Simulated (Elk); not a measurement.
# W2C: what the settings do to the optical spectrum

Settings are changed, step by step, from a base run on W2C.

Program: Elk 11.2.3 (patched build). Level of theory: DFT, LDA, all-electron APW+lo, Dirac cores, scalar-relativistic bands, independent-particle optical response without local fields. Results are calculated unless marked as measured.

Most raw output is cut from this account.

## 1. The starting structure

The structure is trigonal, space group P-3m1 (No. 164). Conventional cell: a = 3.070 Å, b = 3.070 Å, c = 4.678 Å, α = 90.00°, β = 90.00°, γ = 120.00°. W has 3 C at 2.13 Å nearest. Nearest to C lie 6 W at 2.13 Å. Farther neighbours are not listed.

## 2. Ground state

First the ground state: is it a metal or has it a gap?

This step: DFT, LDA, all-electron APW+lo, Dirac cores, scalar-relativistic bands, ground state (Elk 11.2.3 (patched build)).

elk.in reads:

```
tasks
  0
  120

xctype
  3

nempty
  9

lorbcnd
  .true.

rgkmax
  7.0

swidth
  0.0018375

maxscl
  100

epsengy
  1e-05

sppath
  './'

avec
  5.801545453427 0.000000000000 0.000000000000
  -2.900772726713 5.024285743878 0.000000000000
  0.000000000000 0.000000000000 8.840947613781

atoms
  2
  'W.in'
  2
  0.666666666667 0.333333333333 0.253669000000   0.000 0.000 0.000
  0.333333333333 0.666666666667 0.746331000000   0.000 0.000 0.000
  'C.in'
  1
  0.000000000000 0.000000000000 0.000000000000   0.000 0.000 0.000

ngridk
  12 12 6
```

Launch:

```bash
$ OMP_NUM_THREADS=4 elk
```

Run time: 29 s. Hardware: 4 threads of Arm Neoverse V1, shared host; peak memory 0.16 GiB; 1.8 min of CPU time.

Numbers from this step:

| Item | Value |
| --- | --- |
| total energy | -32351 Ha |
| Fermi energy | 14.44 eV |
| DOS at the Fermi level | 1.461 states/eV/cell |

There are states at the Fermi level within the smearing, so the occupations stay smeared and the carriers get a Drude term.

## 3. Independent particles

With the density converged, the vertical transitions are summed over the zone.

This step: DFT, LDA, all-electron APW+lo, Dirac cores, scalar-relativistic bands, independent-particle optical response without local fields (Elk 11.2.3 (patched build)).

Changes to elk.in since step 2:

```diff
@@ -1,4 +1,10 @@
 tasks
-  0
-  120
+  121
+
+optcomp
+  1 1
+  3 3
+
+intraband
+  .true.
 
@@ -17,9 +23,7 @@
 swidth
-  0.0018375
+  0.0055124
 
-maxscl
-  100
-
-epsengy
-  1e-05
+wplot
+  400 100 0
+  0.0 0.58799
```

Launch:

```bash
$ OMP_NUM_THREADS=4 elk
```

Run time: 5 s. Hardware: 4 threads; peak memory 0.03 GiB; 20 s of CPU time.

Read-outs, printed or worked out from the files:

| Property | Result |
| --- | --- |
| Drude plasma energy, first axis | 6.359 eV |

The Im ε has structure finer than the step of the table below, so its rows give means over 1 eV, whole bins alone (the curve runs from 0.32 to 16.0 eV). Peaks (eV: height): E ∥ x 4.0: 19.9; E ∥ z 2.2: 19.7.

Sum at mesh points, not converged in k. The Im ε by photon energy; means over each step:

```tsv
photon energy (eV)	E ∥ x	E ∥ z
1	60.5	46.1
2	22.4	18.8
3	15.3	15.8
4	18.1	12.7
5	14.0	10.4
6	9.23	11.1
7	6.61	10.7
8	6.65	8.60
9	6.38	6.08
10	5.56	4.88
11	3.71	3.54
12	3.34	2.95
13	3.62	3.41
14	2.95	3.40
15	2.60	3.17
```

## 4. Ground state with PBE

The potential changes, so the ground state is converged anew from the last density.

This step: DFT, PBE, all-electron APW+lo, Dirac cores, scalar-relativistic bands, ground state (Elk 11.2.3 (patched build)).

Changes to elk.in since step 3:

```diff
@@ -1,13 +1,7 @@
 tasks
-  121
-
-optcomp
-  1 1
-  3 3
-
-intraband
-  .true.
+  1
+  120
 
 xctype
-  3
+  20
 
@@ -23,7 +17,9 @@
 swidth
-  0.0055124
+  0.0018375
 
-wplot
-  400 100 0
-  0.0 0.58799
+maxscl
+  100
+
+epsengy
+  1e-05
```

Launch:

```bash
$ OMP_NUM_THREADS=4 elk
```

It took 45 s on 4 threads; peak memory 0.18 GiB; 2.7 min of CPU time.

Read-outs, printed or worked out from the files:

* total energy: -32370 Ha
* Fermi energy: 14.79 eV
* DOS at the Fermi level: 1.420 states/eV/cell

## 5. Functional PBE

Another local or semilocal functional on the same cell shows how much of the result is the choice of functional.

This step: DFT, PBE, all-electron APW+lo, Dirac cores, scalar-relativistic bands, independent-particle optical response without local fields (Elk 11.2.3 (patched build)).

Changes to elk.in since step 4:

```diff
@@ -1,4 +1,10 @@
 tasks
-  1
-  120
+  121
+
+optcomp
+  1 1
+  3 3
+
+intraband
+  .true.
 
@@ -17,9 +23,7 @@
 swidth
-  0.0018375
+  0.0055124
 
-maxscl
-  100
-
-epsengy
-  1e-05
+wplot
+  400 100 0
+  0.0 0.58799
```

Launch:

```bash
$ OMP_NUM_THREADS=4 elk
```

The job ended after 5.2 s (4 threads; peak memory 0.04 GiB; 20 s of CPU time).

Read-outs, printed or worked out from the files:

- Drude plasma energy, first axis: 6.363 eV

The Im ε, E ∥ x has structure finer than the step of the table below, so its rows give means over 0.5 eV, whole bins alone (the curve runs from 0.32 to 16.0 eV). Peaks (eV: height): base run 4.04: 19.9.

The runs together, line E ∥ x. Im ε, E ∥ x against photon energy; means over each step:

```tsv
photon energy (eV)	base run	functional PBE
1.0	57.8	57.9
1.5	29.8	29.2
2.0	22.7	22.2
2.5	16.3	15.8
3.0	14.7	14.3
3.5	17.1	16.4
4.0	18.6	17.7
4.5	16.9	16.6
5.0	14.2	14.3
5.5	11.0	11.2
6.0	9.02	8.97
6.5	7.65	7.95
7.0	6.40	6.37
7.5	6.88	6.76
8.0	6.52	6.55
8.5	6.46	6.40
9.0	6.39	6.29
9.5	5.98	6.14
10.0	5.74	5.83
10.5	4.62	4.91
11.0	3.55	3.62
11.5	3.62	3.71
12.0	3.29	3.40
12.5	3.36	3.43
13.0	3.68	3.85
13.5	3.27	3.28
14.0	2.93	2.88
14.5	2.93	3.07
15.0	2.73	2.60
15.5	1.92	1.92
```

The Drude plasma energy along the first axis stays at 6.36 eV, at 1.5 times the base run's time with the bands' step included (this step alone took 5.2 s, against 5 s).

## 6. Ground state with TB-mBJ

This step: DFT, mBJ, all-electron APW+lo, Dirac cores, scalar-relativistic bands, ground state (Elk 11.2.3 (patched build)).

Changes to elk.in since step 5:

```diff
@@ -1,13 +1,10 @@
 tasks
-  121
-
-optcomp
-  1 1
-  3 3
-
-intraband
-  .true.
+  1
+  120
 
 xctype
-  20
+  100 208 12
+
+metagga
+  .true.
 
@@ -23,7 +20,9 @@
 swidth
-  0.0055124
+  0.0018375
 
-wplot
-  400 100 0
-  0.0 0.58799
+maxscl
+  100
+
+epsengy
+  1e-05
```

Launch:

```bash
$ OMP_NUM_THREADS=4 elk
```

It took 4.3 min on 4 threads; peak memory 0.45 GiB; 16 min of CPU time.

Read-outs, printed or worked out from the files:

```
Fermi energy           : 15.04 eV
DOS at the Fermi level : 1.189 states/eV/cell
```

## 7. Functional TB-mBJ

The TB-mBJ potential is a meta-GGA potential fitted to gaps; it has no energy functional, so it serves for bands and spectra only.

This step: DFT, mBJ, all-electron APW+lo, Dirac cores, scalar-relativistic bands, independent-particle optical response without local fields (Elk 11.2.3 (patched build)).

Changes to elk.in since step 6:

```diff
@@ -1,4 +1,10 @@
 tasks
-  1
-  120
+  121
+
+optcomp
+  1 1
+  3 3
+
+intraband
+  .true.
 
@@ -20,9 +26,7 @@
 swidth
-  0.0018375
+  0.0055124
 
-maxscl
-  100
-
-epsengy
-  1e-05
+wplot
+  400 100 0
+  0.0 0.58799
```

Launch:

```bash
$ OMP_NUM_THREADS=4 elk
```

The job ended after 5.4 s (4 threads; peak memory 0.05 GiB).

This step gave:

```
Drude plasma energy, first axis : 6.359 eV
```

TB-mBJ gaps from this build of Elk lie 0.1 to 0.25 eV off published all-electron values in test cases.

The Im ε, E ∥ x has structure finer than the step of the table below, so its rows give means over 0.5 eV, whole bins alone (the curve runs from 0.32 to 16.0 eV). Peaks (eV: height): base run 4.04: 19.9; functional TB-mBJ 4.04: 19.1.

The runs together, line E ∥ x. Table of Im ε, E ∥ x by photon energy; means over each step:

```tsv
photon energy (eV)	base run	functional TB-mBJ
1.0	57.8	58.4
1.5	29.8	29.9
2.0	22.7	21.6
2.5	16.3	15.6
3.0	14.7	14.4
3.5	17.1	16.6
4.0	18.6	18.1
4.5	16.9	16.0
5.0	14.2	14.4
5.5	11.0	11.0
6.0	9.02	8.63
6.5	7.65	8.04
7.0	6.40	6.29
7.5	6.88	6.75
8.0	6.52	6.57
8.5	6.46	6.42
9.0	6.39	6.17
9.5	5.98	6.40
10.0	5.74	5.53
10.5	4.62	4.98
11.0	3.55	3.58
11.5	3.62	3.48
12.0	3.29	3.32
12.5	3.36	3.30
13.0	3.68	3.95
13.5	3.27	3.40
14.0	2.93	2.88
14.5	2.93	3.04
15.0	2.73	2.76
15.5	1.92	1.97
```

The Drude plasma energy along the first axis stays at 6.36 eV, at 7.8 times the base run's time with the bands' step included (this step alone took 5.4 s, against 5 s).

## 8. Ground state with TB-mBJ and spin-orbit coupling

This step: DFT, mBJ, all-electron APW+lo, Dirac cores, scalar-relativistic bands with second-variational spin-orbit coupling, ground state (Elk 11.2.3 (patched build)).

Changes to elk.in since step 7:

```diff
@@ -1,10 +1,4 @@
 tasks
-  121
-
-optcomp
-  1 1
-  3 3
-
-intraband
-  .true.
+  1
+  120
 
@@ -25,8 +19,16 @@
 
+spinorb
+  .true.
+
+cmagz
+  .true.
+
 swidth
-  0.0055124
+  0.0018375
 
-wplot
-  400 100 0
-  0.0 0.58799
+maxscl
+  100
+
+epsengy
+  1e-05
```

Launch:

```bash
$ OMP_NUM_THREADS=4 elk
```

Run time: 18 min. Hardware: 4 threads; peak memory 1.2 GiB.

This step gave:

* DOS at the Fermi level: 1.182 states/eV/cell
* total moment: 1.32e-21 μB

## 9. Spin-orbit coupling, TB-mBJ

Spin-orbit coupling splits p, d and f bands, most on heavy atoms, and doubles the states to solve for.

This step: DFT, mBJ, all-electron APW+lo, Dirac cores, scalar-relativistic bands with second-variational spin-orbit coupling, independent-particle optical response without local fields (Elk 11.2.3 (patched build)).

Changes to elk.in since step 8:

```diff
@@ -1,4 +1,10 @@
 tasks
-  1
-  120
+  121
+
+optcomp
+  1 1
+  3 3
+
+intraband
+  .true.
 
@@ -26,9 +32,7 @@
 swidth
-  0.0018375
+  0.0055124
 
-maxscl
-  100
-
-epsengy
-  1e-05
+wplot
+  400 100 0
+  0.0 0.58799
```

Launch:

```bash
$ OMP_NUM_THREADS=4 elk
```

It took 19 s on 4 threads; peak memory 0.05 GiB.

This step gave:

- Drude plasma energy, first axis: 6.136 eV

TB-mBJ gaps from this build of Elk lie 0.1 to 0.25 eV off published all-electron values in test cases.

The runs together, line E ∥ x. Table of Im ε, E ∥ x by photon energy; read off at these points:

```tsv
photon energy (eV)	functional TB-mBJ	spin-orbit coupling, TB-mBJ
0.5	104	97.4
1.0	57.6	58.2
1.5	28.9	30.5
2.0	22.2	21.0
2.5	15.2	14.3
3.0	14.5	14.2
3.5	16.3	17.0
4.0	19.0	18.9
4.5	15.9	16.3
5.0	14.5	14.5
5.5	11.0	10.9
6.0	8.21	8.31
6.5	8.19	8.15
7.0	6.13	6.34
7.5	6.80	6.82
8.0	6.52	6.62
8.5	6.42	6.43
9.0	6.07	6.16
9.5	6.66	6.46
10.0	5.47	5.58
10.5	5.11	5.11
11.0	3.56	3.59
11.5	3.55	3.50
12.0	3.32	3.32
12.5	3.14	3.14
13.0	3.99	3.80
13.5	3.34	3.52
14.0	2.87	2.88
14.5	3.06	3.06
15.0	2.71	2.59
15.5	1.89	1.91
```

Against “functional TB-mBJ”: The Drude plasma energy along the first axis goes from 6.36 to 6.14 eV, at 4.3 times that run's time with the bands' step included (this step alone took 19 s, against 5.4 s).

## 10. The ladder

Times include the step that made the bands; memory is that of the last step alone.

Times are for 4 threads of Arm Neoverse V1, shared host. The series side by side:

```tsv
no.	run	Drude plasma energy, first axis (eV)	time	memory (GiB)
1	independent particles	6.359	34 s	0.03
2	functional PBE	6.363	50 s	0.04
3	functional TB-mBJ	6.359	4.4 min	0.05
4	spin-orbit coupling, TB-mBJ	6.136	19 min	0.05
```

## 11. Results

* Drude plasma energy, first axis: 6.36 eV

In words: The Drude plasma energy along the first axis moves most in “spin-orbit coupling, TB-mBJ, against functional TB-mBJ” (-4 %). It changes by under 1 % in “functional PBE” and “functional TB-mBJ”. Along x the bare Drude plasma energy is 6.4 eV; Re ε first rises through zero at 2.70 eV, far lower, because interband transitions screen the carriers. Im ε is 15 there, so the loss peak at that energy is weak. Across the runs of step 10 the Drude plasma energy, first axis runs from 6.14 eV (spin-orbit coupling, TB-mBJ) to 6.36 eV (functional PBE), while the wall time spans a factor of 34. The carriers' damping of 0.15 eV is typed, not computed; at 0.8 eV the carriers give 14 % of Im ε along the first axis; the rest comes from the sum over bands, which at low energy also holds close bands and the noise of the mesh. Spin-orbit coupling is left out of the base run although heavy atoms are present. In the base run the sum runs over mesh points 0.22 Å⁻¹ apart with no interpolation, so peaks are partly noise of the mesh, and the Drude plasma energy, a sum over the Fermi surface, isn't converged.

[Machine, clock and banner lines and Python warnings are left out of the logs.]

[Logs are printed without paths, hosts, clocks, repeated set-up lines and the standing remarks that a program may print on its own settings, such as how far it seeks lower states.]

[Hosts, paths, dates, database ids (printed as entryN), source tags and the programs' standing remarks are cut or masked in the printed files.]
